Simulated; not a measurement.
# Si (Fd-3m, 2 atoms in the cell): heat capacity C_V against temperature, fitted and tested on a withheld row

The database entry behind the starting cell differs from later determinations by our own check (about 0.1 % short), so it need not match the best structure at ambient conditions.

System: Si (Fd-3m, 2 atoms in the cell), 2 Si in the cell. Cell as run: a = 3.820, b = 3.820, c = 3.820 Å, angles 60.0, 60.0, 60.0°, 2 atoms. From the study “Si (Fd-3m, 2 atoms in the cell): phonons and vibrational spectra”.

Method: DFT LDA, scalar-relativistic, plane waves, PAW; PAW set soft_1. Settings shared by all rows: cutoff 420 eV, 12×12×12 k-mesh, 4×4×4 q-mesh, fixed occupations, PAW set soft 1. These are harmonic frequencies at zero temperature: anharmonic shifts, linewidths and thermal expansion are left out.

Harmonic thermodynamic functions per atom, from the density of states. Interpolated from a 4×4×4 q mesh.

Computed values, one withheld:

```csv
temperature (K),heat capacity C_V (J/mol-atom/K)
0,0.00
50,2.58
100,7.68
200,15.78
300,19.88
400,21.84
500,22.87
600,23.47
700,23.85
800,?
900,24.27
1000,24.39
```

**Question.** Fit the rows given and predict the heat capacity C_V at temperature = 800 K.

**Law.** At high temperature the harmonic heat capacity approaches 3R as C_V = 3R (1 − Θ²/20T² + b/T⁴), a parabola in 1/T², with Θ the second-moment Debye temperature. Only rows above 0.85 × 3R are used. In symbols, C_V = c0 + c1 w + c2 w², w = 10⁴/T², with heat capacity C_V in J/mol-atom/K.

**Fit.** Least squares on 6 rows gives c0 = 24.9374, c1 = -55.349 and c2 = 92.5267.

```csv
temperature (K),w,computed,fit,computed − fit
400,0.0625,21.84,21.840,0.000
500,0.04,22.87,22.871,-0.001
600,0.027778,23.47,23.471,-0.001
700,0.020408,23.85,23.846,0.004
900,0.012346,24.27,24.268,0.002
1000,0.01,24.39,24.393,-0.003
```

The intercept, 24.94, stands against 3R = 24.94 J/(mol K). From the linear term, Θ = √(−20 × 10⁴ c1 / c0) = 666 K.

**Prediction.** At temperature = 800 K, w = 0.015625, so the law predicts 24.095 J/mol-atom/K. The computed value is 24.10 J/mol-atom/K, within one unit of its last digit of the prediction. The row lies between fitted rows, so this is an interpolation. The miss is of the size of the rounding of the printed values.

Measured cost: 36 s on 4 threads of Intel Xeon Platinum 8488C (Sapphire Rapids), shared host (DFPT phonons, LDA, Si, 2 atoms, k-mesh 12×12×12, cutoff 420 eV, q-mesh 4×4×4).

[Logs are printed without paths, hosts, clocks, repeated set-up lines and the standing remarks that a program may print on its own settings, such as how far it seeks lower states.]

[Hosts, paths, dates, database ids (printed as entryN), source tags and the programs' standing remarks are cut or masked in the printed files.]
